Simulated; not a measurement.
An input for the program (CaHBr (layers cut from the bulk crystal)):

```yaml
crystal:
  lattice:
    - [3.7297244495, 0.0, 0.0]
    - [0.0, 3.7297244495, 0.0]
    - [0.0, 0.0, 33.7]
  atoms:
    - { symbol: Br, position: [0.0, 0.5, 0.4221860455] }
    - { symbol: Ca, position: [0.5, 0.0, 0.4621029006] }
    - { symbol: H, position: [0.5, 0.5, 0.5] }
    - { symbol: H, position: [0.0, 0.0, 0.5] }
    - { symbol: Ca, position: [0.0, 0.5, 0.5378970994] }
    - { symbol: Br, position: [0.5, 0.0, 0.5778139545] }
  periodic: [true, true, false]
kpoints:
  mp_grid: { grid: [6, 6, 1] }
  band_path:
    path:
      - [0.0, 0.0, 0.0]
      - [0.5, 0.0, 0.0]
      - [0.5, 0.5, 0.0]
      - [0.0, 0.5, 0.0]
      - [0.1, 0.0, 0.0]
    npoints: 1
hamiltonian:
  xc: hse06
  pseudopotentials: { kind: paw, paw: { folder: soft_1 } }
scf:
  occupations: { method: fixed }
  n_extra_bands: 6
output:
  eigenvalues: true
```

```sh
dft run input.yaml --threads 2 --pin off --max-ram 92160MiB --backend cuda --events-out ev --progress --plain --runs-dir out --devices 1 --max-vram 13GiB
```

How long will it take on 1 × NVIDIA H100 80GB HBM3 (shared by 6 runs) with 2 threads of AMD EPYC 7R13 (Zen 3), shared host, and how much memory?

It took 41 s; on shared hardware allow 21 s to 82 s. Peak host memory was 1.5 GiB. The sizes that set the cost: 9161 plane waves a state, 10 irreducible k points and 14 SCF cycles.

Exact exchange couples every pair of k points and filled bands, so it costs far more than a semilocal run.

[Paths, hosts, dates, memory and timing lines, banners, echoed tables and standing remarks are left out of the program output.]

[Logs are printed without paths, hosts, clocks, repeated set-up lines and the standing remarks that a program may print on its own settings, such as how far it seeks lower states.]

[Runs of the session that timed out or met a known fault of the program may be left out.]

[Cells called generated may have been cut or substituted from an entry of the Crystallography Open Database or the Materials Project.]

[Hosts, paths, dates, database ids (printed as entryN), source tags and the programs' standing remarks are cut or masked in the printed files.]
